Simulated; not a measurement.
# From HSE06 to G0W0: Germanium (Fd-3m, 2 atoms a cell), part 2 of 3

Aim: the quasiparticle gap of Germanium (Fd-3m, 2 atoms a cell), starting from HSE06.

HSE06, then G0W0 on it, plane waves, PAW. Known limits of the many-body steps: finite bands, screening cutoff and k mesh; no spin-orbit coupling in G0W0.

So far. Step 2 (HSE06 levels on the mesh and at listed points): Over mesh and listed points the gap is 0.875 eV, from k = Γ to k = (0.500, 0.500, 0.500). The least direct gap found is 0.952 eV, at k = Γ.

In doubt: masses and optical values from hybrid runs of this build are listed as unsure, which bears on the screening that GW takes from such a start.

### 3. G0W0 on the 8×8×8 mesh

G0W0 replaces the xc potential by a self-energy built once from the orbitals of the start. Levels are corrected in the window of bands that the input names, at points of the mesh.

This step: G0W0 on HSE06, plane waves, PAW.

The input, input.yaml:

```yaml
crystal:
  lattice:
    - [0.0, 2.82891, 2.82891]
    - [2.82891, 0.0, 2.82891]
    - [2.82891, 2.82891, 0.0]
  atoms:
    - { symbol: Ge, position: [0.0, 0.0, 0.0] }
    - { symbol: Ge, position: [0.25, 0.25, 0.25] }
kpoints:
  mp_grid: { grid: [8, 8, 8] }
hamiltonian:
  xc: hse06
  pseudopotentials: { kind: paw, source: dft }
scf:
  occupations: { method: fixed }
gw:
  n_empty_bands: 406
  ecut_chi: 250
  qp_bands: [v2, c2]
  qp_kpoints: band_edges
  screening: { model: contour_deformation }
```

Started as:

```
dft run input.yaml --threads 3 --pin off --max-ram 92160MiB --backend cuda --events-out ev --progress --plain --runs-dir out --devices 1 --max-vram 13GiB
```

Numbers of over 12 decimals in the logs are rounded to 6 here.

Log:

```text
GPUs: using 1 of 1 available (devices: 1).
[...]
GPU FFT provider: cuFFT
GPU libraries: cuBLAS 13.8.2, cuFFT 12.4.0, cuSOLVER 12.3.4
Crystal: 2 atoms, lattice volume = 45.278 Å³
Basis set: ecut = 820 eV, 2421 PW (Γ)
Bands: 18, of which v1, the nominal top of the filled ones, is band 14 counted from 1 (13 counted from 0)
Symmetry: 48 space group operations
[...]
k-points: 29 of 512
[...]
GPU buffer pool allocated for 64000 grid points (all kernels)
[...]
SCF iter   1: F=—  HF=-8598.430755 eV  |F-HF|=—  |Δ(HF+E_count)|=         —  Δρ=3.36e-2  dr2=4.72e-1  ethr=1.00e-1  ⟨swp⟩=4.7  Hψ=1510  notcnv=0
[...]
SCF iter   7: F=-8598.365942 eV  HF=-8598.365942 eV  |F-HF|=1.09e-8  |Δ(HF+E_count)|=   1.87e-7  Δρ=5.74e-6  dr2=6.73e-9  ethr=1.50e-9  ⟨swp⟩=3.1  Hψ=1681  notcnv=0
SCF 1 converged in 7 iterations: F = -8598.365942 eV  dr2 = 6.73e-9
[...]
GPU FFT provider: cuFFT
GPU libraries: cuBLAS 13.8.2, cuFFT 12.4.0, cuSOLVER 12.3.4
[...]
GPU buffer pool allocated for 64000 grid points (all kernels)
[...]
Frozen-core exchange: fock
[...]
SCF iter   6: F=-8600.196681 eV  HF=-8600.196682 eV  |F-HF|=1.39e-6  |Δ(HF+E_count)|=   1.30e-4  Δρ=9.56e-5  dr2=1.78e-6  ethr=1.33e-9  ⟨swp⟩=5.6  Hψ=2382  notcnv=0  defer=1
SCF 2 stopped early in 6 iterations: F = -8600.196681 eV  dr2 = 1.78e-6
[...]
hybrid outer 1: dexx = +1.012e-2 eV, tail = 2.97e-5 eV
GPU FFT provider: cuFFT
GPU libraries: cuBLAS 13.8.2, cuFFT 12.4.0, cuSOLVER 12.3.4
GPU buffer pool allocated for 64000 grid points (all kernels)
[...]
Frozen-core exchange: fock
SCF iter   1: F=—  HF=-8600.196222 eV  |F-HF|=—  |Δ(HF+E_count)|=         —  Δρ=5.64e-5  dr2=1.31e-6  ethr=5.30e-7  ⟨swp⟩=3.1  Hψ=1306  notcnv=0
[...]
SCF iter   3: F=-8600.196223 eV  HF=-8600.196223 eV  |F-HF|=9.25e-9  |Δ(HF+E_count)|=   7.14e-7  Δρ=5.65e-6  dr2=1.91e-8  ethr=1.67e-10  ⟨swp⟩=4.3  Hψ=1879  notcnv=0  defer=2
SCF 3 converged in 3 iterations: F = -8600.196223 eV  dr2 = 1.91e-8
[...]
NSCF: frozen V_eff on 29 k-points
Exchange-term sweep: 0 of 29 (spin, k) points
Exchange-term sweep: 2 of 29 (spin, k) points
Exchange-term sweep: 3 of 29 (spin, k) points
Exchange-term sweep: 5 of 29 (spin, k) points
Exchange-term sweep: 6 of 29 (spin, k) points
Exchange-term sweep: 8 of 29 (spin, k) points
Exchange-term sweep: 9 of 29 (spin, k) points
Exchange-term sweep: 11 of 29 (spin, k) points
Exchange-term sweep: 12 of 29 (spin, k) points
Exchange-term sweep: 14 of 29 (spin, k) points
Exchange-term sweep: 15 of 29 (spin, k) points
Exchange-term sweep: 16 of 29 (spin, k) points
Exchange-term sweep: 18 of 29 (spin, k) points
Exchange-term sweep: 19 of 29 (spin, k) points
Exchange-term sweep: 21 of 29 (spin, k) points
Exchange-term sweep: 22 of 29 (spin, k) points
Exchange-term sweep: 24 of 29 (spin, k) points
Exchange-term sweep: 25 of 29 (spin, k) points
Exchange-term sweep: 27 of 29 (spin, k) points
Exchange-term sweep: 28 of 29 (spin, k) points
Exchange-term sweep: 29 of 29 (spin, k) points
G₀W₀ screening: q 1/29
[... further progress lines ...]
[...]
Free energy (F): -8600.196223 eV
Frozen-core exchange: fock
[...]
Internal energy: -8600.196223 eV  (E = F + TS)
E sigma→0 (E₀):  -8600.196223 eV
Fermi energy:    9.630429 eV
[...]
--- Band table (eV; the first three rows and the last of 29) ---
  k-point 0: bands = [... 10 lower, -4.4279, 9.6304, 9.6304, 9.6304, 10.4868, 12.8352]
  k-point 1: bands = [... 10 lower, -4.2168, 7.2703, 9.2815, 9.2815, 11.3645, 13.3085]
  k-point 2: bands = [... 10 lower, -3.6031, 4.5875, 8.6876, 8.6876, 10.9563, 13.9825]
  k-point 28: bands = [... 10 lower, 0.0277, 0.0277, 5.3810, 5.3810, 14.8361, 14.8361]
  guard bands above this table: 2 of the run's 18 bands. The solve was not asked for them (output.publish_guard_bands: true or output.eigenvalues: true publishes all)
--- G₀W₀: contour deformation, 8 samples at zero and on the imaginary axis and 2 off it, 512 q-points, 406 empty bands' worth ---
  eigenvalues of the whole cell's RPA ε∞ on this k-mesh (on a slab, of 1 + 4πα/V) = 19.1539, 19.1539, 19.1539; static W/v taken at q = 0 is 0.052209
  bands read: the sum over 420 bands ends inside a degenerate multiplet in 3 slots, whose members it reads at an even weight; the widest, k=0: bands 420 to 422 (counted from 1) at 1/3 each
  gw.qp_kpoints: band_edges: 15 of 29 stored k-points solved, in 1 pass; an edge of the gap read off the rows below is read off those points alone
    valence top: of the k-points left out ik 10 came nearest to being solved in a further pass, in band 14 (counted from 1, as in the quasiparticle table): it holds the edge there only if its correction is more favourable than any solved in that band by at least 0.823 eV; those differ by 0.174 eV
    conduction bottom: of the k-points left out ik 18 came nearest to being solved in a further pass, in band 15 (counted from 1, as in the quasiparticle table): it holds the edge there only if its correction is more favourable than any solved in that band by at least 0.472 eV; those differ by 0.196 eV
    ik  band        ε_KS         Σx   Σc(E_QP)       V_xc       Z   E_QP_lin       E_QP  E_QP is
     0    13      9.6304   -15.3162     0.3479   -14.5792  0.7888     9.2381     9.2414  root
     0    14      9.6304   -15.3162     0.3479   -14.5792  0.7888     9.2381     9.2414  root
     0    15     10.4868   -12.8142    -3.8535   -16.4881  0.7915    10.3076    10.3072  root
     0    16     12.8352    -8.2407    -4.0601   -12.0171  0.7783    12.5531    12.5515  root
     1    13      9.2815   -15.1305     0.4276   -14.3239  0.7867     8.8992     8.9024  root
     1    14      9.2815   -15.1305     0.4276   -14.3239  0.7867     8.8992     8.9024  root
     1    15     11.3645   -10.7240    -3.8199   -14.3129  0.7886    11.1343    11.1335  root
     1    16     13.3085    -8.3500    -4.1855   -12.2341  0.7736    13.0089    13.0071  root
     2    13      8.6876   -15.0807     0.6467   -14.0698  0.7825     8.3203     8.3234  root
     2    14      8.6876   -15.0807     0.6467   -14.0698  0.7825     8.3203     8.3234  root
     2    15     10.9563    -9.9358    -3.7464   -13.4464  0.7916    10.7215    10.7206  root
     2    16     13.9825    -8.0394    -4.4107   -12.1248  0.7657    13.6596    13.6572  root
     3    13      8.2571   -15.1346     0.8219   -13.9605  0.7790     7.9019     7.9048  root
     3    14      8.2571   -15.1346     0.8219   -13.9605  0.7790     7.9019     7.9048  root
     3    15     10.5652    -9.9471    -3.6549   -13.3692  0.7935    10.3332    10.3324  root
     3    16     14.1187    -7.4808    -4.4263   -11.5786  0.7670    13.7925    13.7902  root
     4    13      8.1060   -15.1630     0.8838   -13.9315  0.7778     7.7555     7.7583  root
     4    14      8.1060   -15.1630     0.8838   -13.9315  0.7778     7.7555     7.7583  root
     4    15     10.4264    -9.9867    -3.6246   -13.3801  0.7940    10.1960    10.1952  root
     4    16     14.0706    -7.2829    -4.3989   -11.3557  0.7687    13.7468    13.7446  root
     5    13      8.7089   -14.8563     0.5909   -13.9037  0.7828     8.3443     8.3472  root
     5    14      8.7089   -14.8563     0.5909   -13.9037  0.7828     8.3443     8.3472  root
     5    15     12.1274    -7.8473    -3.8778   -11.4368  0.7861    11.8406    11.8391  root
     5    16     12.6247   -11.4871    -4.0748   -15.2964  0.7799    12.3605    12.3593  root
     6    13      8.0581   -14.7617     0.7044   -13.7188  0.7783     7.7170     7.7197  root
     6    14      8.0899   -14.8664     0.8457   -13.6764  0.7775     7.7426     7.7455  root
     6    15     12.1338    -8.6751    -3.8344   -12.2159  0.7866    11.8417    11.8402  root
     6    16     13.0102    -9.4838    -4.3106   -13.5115  0.7738    12.7289    12.7272  root
     8    13      6.8204   -14.8875     1.1782   -13.4181  0.7646     6.5269     6.5291  root
     8    14      7.7257   -15.0443     1.0138   -13.6958  0.7742     7.3883     7.3911  root
     8    15     11.6540    -9.5532    -3.8421   -13.1301  0.7879    11.3899    11.3887  root
     8    16     13.8585    -7.1940    -4.3735   -11.2252  0.7712    13.5188    13.5163  root
    11    13      7.7908   -14.4685     0.8528   -13.2832  0.7752     7.4557     7.4584  root
    11    14      9.2219   -15.2822     0.4759   -14.4264  0.7861     8.8389     8.8421  root
    11    15     12.0901   -10.2610    -4.0663   -14.0835  0.7828    11.8473    11.8463  root
    11    16     13.4585    -8.0401    -4.3151   -12.0468  0.7698    13.1523    13.1502  root
    12    13      7.4274   -14.8545     1.1116   -13.4223  0.7705     7.1041     7.1067  root
    12    14      7.4274   -14.8545     1.1116   -13.4223  0.7705     7.1041     7.1067  root
    12    15     11.1662    -7.6351    -3.6515   -11.0023  0.7935    10.8833    10.8820  root
    12    16     13.0882    -8.0271    -4.3214   -12.0298  0.7782    12.7715    12.7695  root
[...]
23    13      5.6141   -14.7978     1.7444   -12.8282  0.7454     5.3875     5.3889  root
    23    14      7.1277   -14.7842     1.2026   -13.2692  0.7676     6.8127     6.8153  root
    23    15     12.7307    -8.9917    -4.2300   -12.9333  0.7780    12.4439    12.4423  root
    23    16     13.6750    -6.7677    -4.2702   -10.6801  0.7756    13.3197    13.3170  root
    27    13      5.7773   -14.6153     1.7225   -12.6516  0.7473     5.5344     5.5361  root
    27    14      5.7773   -14.6153     1.7225   -12.6516  0.7473     5.5344     5.5361  root
    27    15     12.1540    -7.4225    -3.9992   -11.1085  0.7870    11.8427    11.8409  root
    27    16     12.1540    -7.4225    -3.9992   -11.1085  0.7870    11.8427    11.8409  root
    28    13      5.3810   -14.4577     1.8941   -12.3489  0.7392     5.1651     5.1663  root
    28    14      5.3810   -14.4577     1.8941   -12.3489  0.7392     5.1651     5.1663  root
    28    15     14.8361    -8.0866    -4.9750   -12.6860  0.7520    14.4633    14.4604  root
    28    16     14.8361    -8.0866    -4.9750   -12.6860  0.7520    14.4633    14.4604  root
```

It took 3.3 min on 1 × NVIDIA H100 80GB HBM3 (shared by 6 runs) with 3 threads of AMD EPYC 7R13 (Zen 3), shared host; peak memory 7.2 GiB.

This step gave:

* bands summed: 420
* RPA ε∞ on this mesh (eigenvalues): 19.15, 19.15, 19.15
* plane waves in the screening matrix: 411
* q-points in the mesh: 512
* G0W0 gap over the corrected points: 0.9538 eV
* k of the valence top: 0, 0, 0
* k of the conduction bottom: 0, 0, -0.5
* starting gap on the mesh: 0.7959 eV
* Z at the valence top: 0.7888
* Z at the conduction bottom: 0.7940
* least direct G0W0 gap over the corrected points: 1.066 eV

Over 15 of 29 irreducible mesh points the G0W0 gap is 0.954 eV, from k = Γ to k = (0.000, 0.000, -0.500). The HSE06 gap of this run on the mesh is 0.796 eV. The two states that bound the G0W0 gap lie that far apart at the start, so the correction of the gap is 0.954 − 0.796 = +0.158 eV. The start of this run differs from the step before in mesh (4×4×4 and 8×8×8), files (soft_1 PAW and hard PAW) and plane-wave cutoff (420 eV and 820 eV).

Labels follow the order of the start: v1 is the top filled band, c1 the lowest empty one; levels that stay degenerate share a row, the window can cut a multiplet, doubted levels are not marked in this list, bands outside the window were not corrected, and the list may be a part of the corrected levels. Levels before and after the correction, in eV, zero at the valence-band top of each column:

|  | conduction bottom | valence top |
| --- | --- | --- |
| HSE06 | 0.80 | 0.00 |
| G0W0 | 0.95 | 0.00 |

|  | level | occupation | energy (eV) |
| --- | --- | --- | --- |
| HSE06 | Γ v2-v1 | 2 | 0.000 |
| HSE06 | Γ c1 | 0 | 0.856 |
| HSE06 | Γ c2 | 0 | 3.205 |
| HSE06 | (0 0 -0.5) v2-v1 | 2 | -1.524 |
| HSE06 | (0 0 -0.5) c1 | 0 | 0.796 |
| HSE06 | (0 0 -0.5) c2 | 0 | 4.440 |
| G0W0 | Γ v2-v1 | 2 | 0.000 |
| G0W0 | Γ c1 | 0 | 1.066 |
| G0W0 | Γ c2 | 0 | 3.310 |
| G0W0 | (0 0 -0.5) v2-v1 | 2 | -1.483 |
| G0W0 | (0 0 -0.5) c1 | 0 | 0.954 |
| G0W0 | (0 0 -0.5) c2 | 0 | 4.503 |

The parts of the quasiparticle energy for the two states that bound the G0W0 gap, in eV on the run's own scale (QP = start + Σx + Σc − Vxc, with Σc at the quasiparticle energy):

| edge | k | band | start | Σx | Σc | Vxc | Z | QP |
| --- | --- | --- | --- | --- | --- | --- | --- | --- |
| valence top | Γ | 13 | 9.630 | −15.316 | 0.348 | −14.579 | 0.789 | 9.241 |
| conduction bottom | (0.000, 0.000, -0.500) | 15 | 10.426 | −9.987 | −3.625 | −13.380 | 0.794 | 10.195 |

For a hybrid start, Vxc holds its share of exact exchange.

(Continued in part 3 of 3.)

[Paths, hosts, dates, memory and timing lines, banners, echoed tables and standing remarks are left out of the program output.]

[Logs are printed without paths, hosts, clocks, repeated set-up lines and the standing remarks that a program may print on its own settings, such as how far it seeks lower states.]

[Runs of the session that timed out or met a known fault of the program may be left out.]

[Cells called generated may have been cut or substituted from an entry of the Crystallography Open Database or the Materials Project.]

[Hosts, paths, dates, database ids (printed as entryN), source tags and the programs' standing remarks are cut or masked in the printed files.]

[Where an RPA ε∞ is given, it is that of the G0W0 mesh and is not shown converged in it. Names of k-points follow the symmetry that the program found, which can be lower than the space group named. Band edges on a path are those of the sampled points; other points can move an edge, and change direct to indirect where valleys lie close.]

[Hybrid gaps are those of their k-mesh and are not shown converged in it.]
